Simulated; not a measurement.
## BN (F-43m): modes against biaxial strain in the (001) plane

Wanted: the shifts of the zone-centre modes of BN (F-43m) with strain.

Main program and level: unnamed code; DFT PBE, scalar-relativistic, plane waves, PAW; PAW set soft_1.

### Step 1. The structure

The structure is cubic, space group F-43m (No. 216). Conventional cell: a = 3.626 Å, b = 3.626 Å, c = 3.626 Å, α = 90.00°, β = 90.00°, γ = 90.00°. Nearest to B lie 4 N at 1.57 Å. Nearest to N lie 4 B at 1.57 Å. Farther neighbours and most contacts between anions are not listed.

### Step 2. Relaxation

Harmonic phonons are second derivatives at a point where the forces vanish, and they are wanted at zero stress, so atoms and cell are relaxed first.

Contents of input.yaml:

```yaml
crystal:
  lattice:
    - [0.0, 1.813001, 1.813001]
    - [1.813001, 0.0, 1.813001]
    - [1.813001, 1.813001, 0.0]
  atoms:
    - { symbol: B, position: [0.0, 0.0, 0.0] }
    - { symbol: "N", position: [0.25, 0.25, 0.25] }
kpoints:
  mp_grid: { grid: [12, 12, 12] }
hamiltonian:
  xc: pbe
  pseudopotentials: { kind: paw, paw: { folder: soft_1 } }
scf:
  occupations: { method: gaussian, width: 0.02 }
output:
  forces: true
  stress: true
  eigenvalues: true
  write_density: true
  write_potential: true
  elf: true
  volumetric_format: npy
relax:
  adjacent_minimum: "off"
  f_tol: 0.005
  max_steps: 80
  cell: { stress_tol: 0.05 }
```

Launch:

```sh
$ dft run input.yaml --threads 4 --pin off --max-ram 10240MiB --backend cpu --events-out ev --progress --plain --runs-dir out
```

Numbers of over 12 decimals in the logs are rounded to 6 here.

Output:

```text
Engine: dft, x86_64-unknown-linux-gnu
Pseudopotentials: kind: paw
Pseudopotential: B, paw, valence charge 3, recommended cutoff 420 eV (normal), soft_1/B.paw
Pseudopotential: N, paw, valence charge 5, recommended cutoff 420 eV (normal), soft_1/N.paw
Functional definition: PBE
  parameter kappa = 0.804
  parameter beta = 0.066725
  exchange = pbe_x(kappa = kappa, mu = beta*pi^2/3)
  correlation = pbe_c(beta = beta)
Crystal: 2 atoms, lattice volume = 11.919 Å³
Basis set: ecut = 420 eV, 259 PW (Γ), exchange–correlation on 36×36×36 points (8 copies of the dense FFT grid, shifted against one another)
Bands: 8, of which v1, the nominal top of the filled ones, is band 4 counted from 1 (3 counted from 0)
Symmetry: 24 space group operations
Space group: F-43m (ITA 216), of the structure as read, at distance tolerance 2.3e-5 Å
k-points: 72 of 1728 (time reversal used)
Non-local potential: B, projectors of the file, l = 0: 2, l = 1: 2, l = 2: 1
Non-local potential: N, projectors of the file, l = 0: 2, l = 1: 2, l = 2: 1
PAW form: soft (Blöchl's): semilocal exchange-correlation on the pseudo side does not see the compensation charge
PAW one-centre angular grid: B, 110 points (default); XC on 64 Gauss nodes
PAW one-centre angular grid: N, 110 points (default); XC on 64 Gauss nodes
Initial density: superposition of atomic densities (chi_scale 0.1, normalization cell, long waves kept (reshape's long-wave potential 0.00 eV rms))
Initial wavefunctions: pseudopotential atomic-orbital guess
Functional: x = pbe(κ = 0.804, μ = 0.219515), c = pbe(β = 0.066725)
SCF iter   1: F=—  HF=-542.918902 eV  |F-HF|=—  |Δ(HF+E_count)|=         —  Δρ=1.43e-1  dr2=2.00e0  ethr=3.10e-3  ⟨swp⟩=4.6  Hψ=3690  notcnv=0
preconditioner: auto → none  [insulator: Δε(μ)=5.710 eV  Ē_g=20.190 eV  σ=0.020 eV  W_gap=1.00  n_scr=0 (ndim 8)  ℏωp=30.4 eV  f_vac=0.000  D(μ)=0.00/eV (n_scr^D=0)  ε∞_Penn≈3.3]
SCF iter   2: F=—  HF=-542.334845 eV  |F-HF|=—  |Δ(HF+E_count)|=   5.84e-1  Δρ=6.39e-2  dr2=2.66e-1  ethr=3.10e-3  ⟨swp⟩=2.0  Hψ=1710  notcnv=0
SCF iter   3: F=—  HF=-542.283183 eV  |F-HF|=—  |Δ(HF+E_count)|=   5.17e-2  Δρ=2.32e-2  dr2=3.82e-2  ethr=3.10e-3  ⟨swp⟩=3.0  Hψ=1069  notcnv=0
SCF iter   4: F=—  HF=-542.279910 eV  |F-HF|=—  |Δ(HF+E_count)|=   3.27e-3  Δρ=2.95e-3  dr2=3.70e-4  ethr=4.78e-4  ⟨swp⟩=3.0  Hψ=1152  notcnv=0
SCF iter   5: F=—  HF=-542.280051 eV  |F-HF|=—  |Δ(HF+E_count)|=   1.41e-4  Δρ=2.82e-4  dr2=4.61e-6  ethr=4.62e-6  ⟨swp⟩=3.0  Hψ=1075  notcnv=0
SCF iter   6: F=—  HF=-542.280051 eV  |F-HF|=—  |Δ(HF+E_count)|=   3.86e-7  Δρ=1.93e-5  dr2=1.10e-8  ethr=1.25e-9  ⟨swp⟩=6.7  Hψ=4030  notcnv=0
SCF iter   7: F=-542.280051 eV  HF=-542.280051 eV  |F-HF|=2.41e-10  |Δ(HF+E_count)|=   2.25e-8  Δρ=2.08e-6  dr2=4.50e-10  ethr=1.37e-10  ⟨swp⟩=4.2  Hψ=2596  notcnv=0
SCF 1 converged in 7 iterations: F = -542.280051 eV  dr2 = 4.50e-10
  greatest PAW one-centre occupation: 0.788 electrons in one spin orbital (limit 2), on the N atom at site 1 (counted from 0), in its partial waves of l = 0
relax step   1: F+E_penalty+E_count = -542.28005131 eV  Δ(F+E_penalty+E_count) = +0.000e0 eV  max|allowed force component| = 3.099e-16 eV/Å  Δτ_max = 0.0000 Å  P = -0.596 GPa  Ω = 11.919 Å³  (7 SCF iters, dr2 threshold 1.00e-7 eV, accepted)
Crystal: 2 atoms, lattice volume = 11.908 Å³
Initial density: handed on by an earlier stage of this run
Initial wavefunctions: those handed on with the density
iter 1 solved again at ethr=6.53e-8 eV; its pass at ethr=3.10e-3 eV (dr2=5.22e-6 eV) is discarded
SCF iter   1: F=—  HF=-542.280123 eV  |F-HF|=—  |Δ(HF+E_count)|=         —  Δρ=2.21e-4  dr2=5.08e-6  ethr=6.53e-8  ⟨swp⟩=1.0  Hψ=3974  notcnv=0
preconditioner: auto → none  [insulator: Δε(μ)=4.459 eV  Ē_g=19.892 eV  σ=0.020 eV  W_gap=1.00  n_scr=0 (ndim 8)  ℏωp=30.4 eV  f_vac=0.000  D(μ)=0.00/eV (n_scr^D=0)  ε∞_Penn≈3.3]
SCF iter   2: F=—  HF=-542.280122 eV  |F-HF|=—  |Δ(HF+E_count)|=   4.39e-7  Δρ=8.38e-5  dr2=6.50e-7  ethr=6.35e-8  ⟨swp⟩=2.4  Hψ=863  notcnv=0
SCF iter   3: F=-542.280122 eV  HF=-542.280122 eV  |F-HF|=1.82e-8  |Δ(HF+E_count)|=   1.15e-7  Δρ=2.90e-5  dr2=9.09e-8  ethr=2.50e-9  ⟨swp⟩=8.6  Hψ=3808  notcnv=0
SCF 2 converged in 3 iterations: F = -542.280122 eV  dr2 = 9.09e-8
relax step   2: F+E_penalty+E_count = -542.28012208 eV  Δ(F+E_penalty+E_count) = -7.077e-5 eV  max|allowed force component| = 1.342e-16 eV/Å  Δτ_max = 0.0000 Å  P = -0.252 GPa  Ω = 11.908 Å³  energy of the carried Pulay correction = +4.200e-5 eV  (3 SCF iters, dr2 threshold 2.00e-7 eV, accepted)
Crystal: 2 atoms, lattice volume = 11.900 Å³
iter 1 solved again at ethr=4.75e-8 eV; its pass at ethr=3.10e-3 eV (dr2=3.80e-6 eV) is discarded
SCF iter   1: F=—  HF=-542.280159 eV  |F-HF|=—  |Δ(HF+E_count)|=         —  Δρ=1.87e-4  dr2=3.71e-6  ethr=4.75e-8  ⟨swp⟩=1.0  Hψ=3972  notcnv=0
preconditioner: auto → none  [insulator: Δε(μ)=4.459 eV  Ē_g=19.902 eV  σ=0.020 eV  W_gap=1.00  n_scr=0 (ndim 8)  ℏωp=30.4 eV  f_vac=0.000  D(μ)=0.00/eV (n_scr^D=0)  ε∞_Penn≈3.3]
SCF iter   2: F=—  HF=-542.280159 eV  |F-HF|=—  |Δ(HF+E_count)|=   1.46e-8  Δρ=7.41e-5  dr2=4.98e-7  ethr=4.64e-8  ⟨swp⟩=2.2  Hψ=869  notcnv=0
SCF iter   3: F=-542.280159 eV  HF=-542.280159 eV  |F-HF|=1.32e-8  |Δ(HF+E_count)|=   6.66e-8  Δρ=2.56e-5  dr2=7.10e-8  ethr=1.99e-9  ⟨swp⟩=8.3  Hψ=3721  notcnv=0
SCF 3 converged in 3 iterations: F = -542.280159 eV  dr2 = 7.10e-8
relax step   3: F+E_penalty+E_count = -542.28015906 eV  Δ(F+E_penalty+E_count) = -3.699e-5 eV  max|allowed force component| = 1.326e-16 eV/Å  Δτ_max = 0.0000 Å  P = +0.002 GPa  Ω = 11.900 Å³  energy of the carried Pulay correction = +7.282e-5 eV  (3 SCF iters, dr2 threshold 1.59e-7 eV, accepted)
Initial wavefunctions: pseudopotential atomic-orbital guess (no wavefunctions were taken with the density)
iter 1 solved again at ethr=5.97e-9 eV; its pass at ethr=3.10e-3 eV (dr2=4.78e-7 eV) is discarded
SCF iter   1: F=—  HF=-542.280072 eV  |F-HF|=—  |Δ(HF+E_count)|=         —  Δρ=2.91e-5  dr2=7.04e-8  ethr=5.97e-9  ⟨swp⟩=3.0  Hψ=5473  notcnv=0
preconditioner: auto → none  [insulator: Δε(μ)=4.458 eV  Ē_g=19.902 eV  σ=0.020 eV  W_gap=1.00  n_scr=0 (ndim 8)  ℏωp=30.4 eV  f_vac=0.000  D(μ)=0.00/eV (n_scr^D=0)  ε∞_Penn≈3.3]
SCF iter   2: F=—  HF=-542.280073 eV  |F-HF|=—  |Δ(HF+E_count)|=   8.71e-7  Δρ=1.45e-5  dr2=1.25e-8  ethr=8.80e-10  ⟨swp⟩=2.0  Hψ=786  notcnv=0
SCF iter   3: F=—  HF=-542.280073 eV  |F-HF|=—  |Δ(HF+E_count)|=   4.27e-9  Δρ=5.15e-6  dr2=2.63e-9  ethr=1.57e-10  ⟨swp⟩=2.0  Hψ=848  notcnv=0
SCF iter   4: F=—  HF=-542.280073 eV  |F-HF|=—  |Δ(HF+E_count)|=  2.20e-10  Δρ=7.54e-7  dr2=2.06e-11  ethr=3.29e-11  ⟨swp⟩=2.3  Hψ=880  notcnv=0
SCF iter   5: F=-542.280073 eV  HF=-542.280073 eV  |F-HF|=2.27e-13  |Δ(HF+E_count)|=  2.91e-11  Δρ=6.65e-8  dr2=1.86e-13  ethr=1.00e-12  ⟨swp⟩=5.0  Hψ=1948  notcnv=0
SCF 4 converged in 5 iterations: F = -542.280073 eV  dr2 = 1.86e-13
relax step   4: F+E_penalty+E_count = -542.28007326 eV  Δ(F+E_penalty+E_count) = +8.581e-5 eV  max|allowed force component| = 1.321e-16 eV/Å  Δτ_max = 0.0000 Å  P = -0.009 GPa  Ω = 11.900 Å³  stress off target by 8.92e-3 GPa  SCF on the basis re-selected at this cell (its energy is not comparable with the rows above)  (5 SCF iters)
basis re-selected at this cell: Δ(F+E_penalty+E_count) = +8.581e-5 eV, ΔP = -0.011 GPa vs the last step (what re-selecting the basis moved, of the pressure what is left beyond the Pulay correction that the steps carried, after the strain that the cell walked since its last selection, with what the two solves' SCF thresholds leave and, on support functions, any second-order correction that the steps lacked; it is no m [...]
SCF converged after 5 iterations
Free energy (F): -542.280073 eV
Harris-Foulkes:  -542.280073 eV  (|F-HF|=2.27e-13)
Internal energy: -542.280073 eV  (E = F + TS)
E sigma→0 (E₀):  -542.280073 eV
Fermi energy:    13.277999 eV
--- Per-component energies (eV) ---
  E_band       = 25.697232
  E_kinetic    = 183.194976
  E_local      = -159.620885  (includes V_loc(G=0)·N_el)
  E_nonlocal   = 42.146191
  E_hartree    = 49.222986
  E_xc         = -93.114796
  E_vxc        = -115.141477  (∫ρ·V_xc dr)
  E_paw        = -206.623366  (= ΣΔE_a)
  E_vpaw       = -23.328534  (= ΣTr[D̂ρ^β])
  E_aug_tail   = 0.000993  (compensation charges beyond the density's cutoff)
  E_ewald      = -357.486172
  E_smearing   = -0.000000  (= −TS)
  E_closure    = 0.000000  (closes the sum)
  Σ components = -542.280073   (vs F -542.280073, Δ=0.00e0)
--- Forces (eV/Å), atoms counted from 1 ---
  atom   1  B      0.00000000    -0.00000000    -0.00000000
  atom   2  N     -0.00000000    -0.00000000     0.00000000
  max |Σ_I F_I| component: 2.54e-16 eV/Å
--- Stress (GPa, compression-positive) ---
       -0.008919       0.000000       0.000000
       -0.000000      -0.008919       0.000000
        0.000000       0.000000      -0.008919
  P = ⅓ Tr σ = -0.0089 GPa (-0.089 kbar)
--- Band table (eV; the first three rows and the last of 72) ---
  k-point 0: bands = ["-9.0986", "11.0489", "11.0489", "11.0489", "19.8382", "19.8382", "19.8382", "21.2486"]
  k-point 1: bands = ["-8.9304", "10.1414", "10.8699", "10.8699", "20.0322", "20.1098", "20.1098", "21.8237"]
  k-point 2: bands = ["-8.4323", "8.0532", "10.4339", "10.4339", "20.3228", "20.7414", "20.7414", "23.1684"]
  k-point 71: bands = ["-3.2542", "3.4952", "4.1428", "4.5989", "20.6211", "24.2515", "25.5071", "25.5896"]
--- Relaxed structure (3 steps of the walk, 3 accepted, 1 SCFs on fresh bases) ---
  F+E_penalty+E_count = -542.28007326 eV   max|allowed force component| = 1.321e-16 eV/Å   (the final SCF, on the basis selected at the relaxed cell)
  cell:  # Å, volume = 11.8997 Å³
    - [0, 1.812043, 1.812043]
    - [1.812043, 0, 1.812043]
    - [1.812043, 1.812043, 0]
  atoms:
    - { symbol: B, position: [0, 0, 0] }
    - { symbol: N, position: [0.25, 0.25, 0.25] }
```

Elapsed: 5.7 s, on 4 threads of Intel Xeon at 2.50GHz (Skylake/Cascade Lake), shared host; peak memory 0.31 GiB.

Little changed from the start: no atom moved by 0.005 Å and no cell edge by 0.1 %.

This step gave:

```yaml
pressure: -0.008919 GPa
gap_on_the_k_mesh: 4.458 eV
volume_per_atom: 5.950 Å³
```

Valence density in the ac plane of a cell with a along [110], b along [-110] and c along [001] of the cube at fractional y = 0.000, with atoms of B and N within 0.2 Å of it. It is the smooth field of the valence electrons, not physical close to the nuclei.

Values in e/Å³, 9 rows by 14 columns, each cell a mean:
```
0.6 1.0 1.4 1.7 1.5 1.2 0.8 0.6 1.0 1.4 1.7 1.5 1.2 0.8
0.6 1.1 2.5 3.4 3.1 1.6 0.7 0.6 1.1 2.5 3.4 3.1 1.6 0.7
0.3 0.8 2.3 3.4 2.9 1.3 0.4 0.3 0.8 2.3 3.4 2.9 1.3 0.4
0.1 0.3 1.0 1.8 1.4 0.6 0.2 0.1 0.3 1.0 1.8 1.4 0.6 0.2
0.1 0.2 0.3 0.5 0.4 0.2 0.1 0.1 0.2 0.3 0.5 0.4 0.2 0.1
0.2 0.1 0.1 0.1 0.1 0.1 0.2 0.2 0.1 0.1 0.1 0.1 0.1 0.2
0.4 0.2 0.1 0.1 0.1 0.2 0.3 0.4 0.2 0.1 0.1 0.1 0.2 0.3
0.6 0.4 0.2 0.1 0.2 0.3 0.5 0.6 0.4 0.2 0.1 0.2 0.3 0.5
0.5 0.6 0.5 0.4 0.4 0.6 0.6 0.5 0.6 0.5 0.4 0.4 0.6 0.6
```
Columns run along a (5.1 Å), rows up along c (3.6 Å), edges of the conventional cell, whose origin can differ from the input's. Atoms in or near the plane, at fractional coordinates: B at (0.50, 0.00), B at (0.00, 0.00), N at (0.75, 0.75), N at (0.25, 0.75).

ELF in the ac plane of a cell with a along [110], b along [-110] and c along [001] of the cube at fractional y = 0.000, with atoms of B and N within 0.2 Å of it. It is the smooth field of the valence electrons, not physical close to the nuclei.

Ten even steps from '0' (0.03) to '9' (0.86), each cell a mean:
```
18989941898994
49846974984697
26735842673584
03788510378851
00354100035410
00000000000000
31000123100012
32101233210123
03555410355541
```
Columns run along a (5.1 Å), rows up along c (3.6 Å), edges of the conventional cell, whose origin can differ from the input's. Atoms in or near the plane, at fractional coordinates: B at (0.50, 0.00), B at (0.00, 0.00), N at (0.75, 0.75), N at (0.25, 0.75).

Electrostatic potential energy in the ac plane of a cell with a along [110], b along [-110] and c along [001] of the cube at fractional y = 0.000, with atoms of B and N within 0.2 Å of it. With pseudopotentials it is smooth inside the atoms' cores, unlike the true potential.

Ten even steps from '0' (-38 eV) to '9' (14 eV), each cell a mean:
```
14656621465662
67301676730167
98301699830169
99756899975689
99999999999999
99999999999999
89999998999999
46999854699985
13899511389951
```
Columns run along a (5.1 Å; values clipped at the 3rd and 97th percentile), rows up along c (3.6 Å), edges of the conventional cell, whose origin can differ from the input's. Atoms in or near the plane, at fractional coordinates: B at (0.50, 0.00), B at (0.00, 0.00), N at (0.75, 0.75), N at (0.25, 0.75).

In this step the volume went from 5.96 to 5.95 Å³/atom.

### Step 3. Tight relaxation

Phonons need small forces and stress, so the relaxation is finished with tight tolerances on 12×12×12 k points.

input.yaml, the sections that differ from step 2:

```yaml
crystal:
  lattice:
    - [0.0, 1.8120428303, 1.8120428303]
    - [1.8120428303, 0.0, 1.8120428303]
    - [1.8120428303, 1.8120428303, 0.0]
  atoms:
    - { symbol: B, position: [0.0, 0.0, 0.0] }
    - { symbol: "N", position: [0.25, 0.25, 0.25] }
scf:
  occupations: { method: fixed }
output:
  forces: true
  stress: true
  eigenvalues: true
relax:
  adjacent_minimum: "off"
  f_tol: 0.001
  max_steps: 60
  cell: { stress_tol: 0.01 }
# kpoints, hamiltonian: as in step 2
```

Output:

```text
[...]
Crystal: 2 atoms, lattice volume = 11.900 Å³
Basis set: ecut = 420 eV, 259 PW (Γ), exchange–correlation on 36×36×36 points (8 copies of the dense FFT grid, shifted against one another)
Bands: 8, of which v1, the nominal top of the filled ones, is band 4 counted from 1 (3 counted from 0)
Symmetry: 24 space group operations
[...]
k-points: 72 of 1728 (time reversal used)
[...]
P = ⅓ Tr σ = -0.0089 GPa (-0.089 kbar)
--- Band table (eV; the first three rows and the last of 72) ---
[...]
--- Relaxed structure (1 steps of the walk, 1 accepted, 1 SCFs on fresh bases) ---
[...]
cell:  # Å, volume = 11.8997 Å³
    - [0.0, 1.8120428303, 1.8120428303]
    - [1.8120428303, 0.0, 1.8120428303]
    - [1.8120428303, 1.8120428303, 0.0]
  atoms:
    - { symbol: B, position: [0.0, 0.0, 0.0] }
    - { symbol: N, position: [0.250000, 0.250000, 0.250000] }
[key lines of the parts left out:]
SCF converged after 4 iterations
Free energy (F): -542.280073 eV
Fermi energy:    11.048871 eV
```

Run time: 2.9 s. Hardware: 4 threads; peak memory 0.3 GiB.

Little changed from the start: no atom moved by 0.005 Å and no cell edge by 0.1 %.

Numbers from this step:

```yaml
pressure: -0.008916 GPa
```

The forces vanish by symmetry and the pressure is -0.009 GPa, within the tolerances set. The cell now holds 5.95 Å³/atom.

[end of part 1 of 3]

[Logs are printed without paths, hosts, clocks, repeated set-up lines and the standing remarks that a program may print on its own settings, such as how far it seeks lower states.]

[Hosts, paths, dates, database ids (printed as entryN), source tags and the programs' standing remarks are cut or masked in the printed files.]
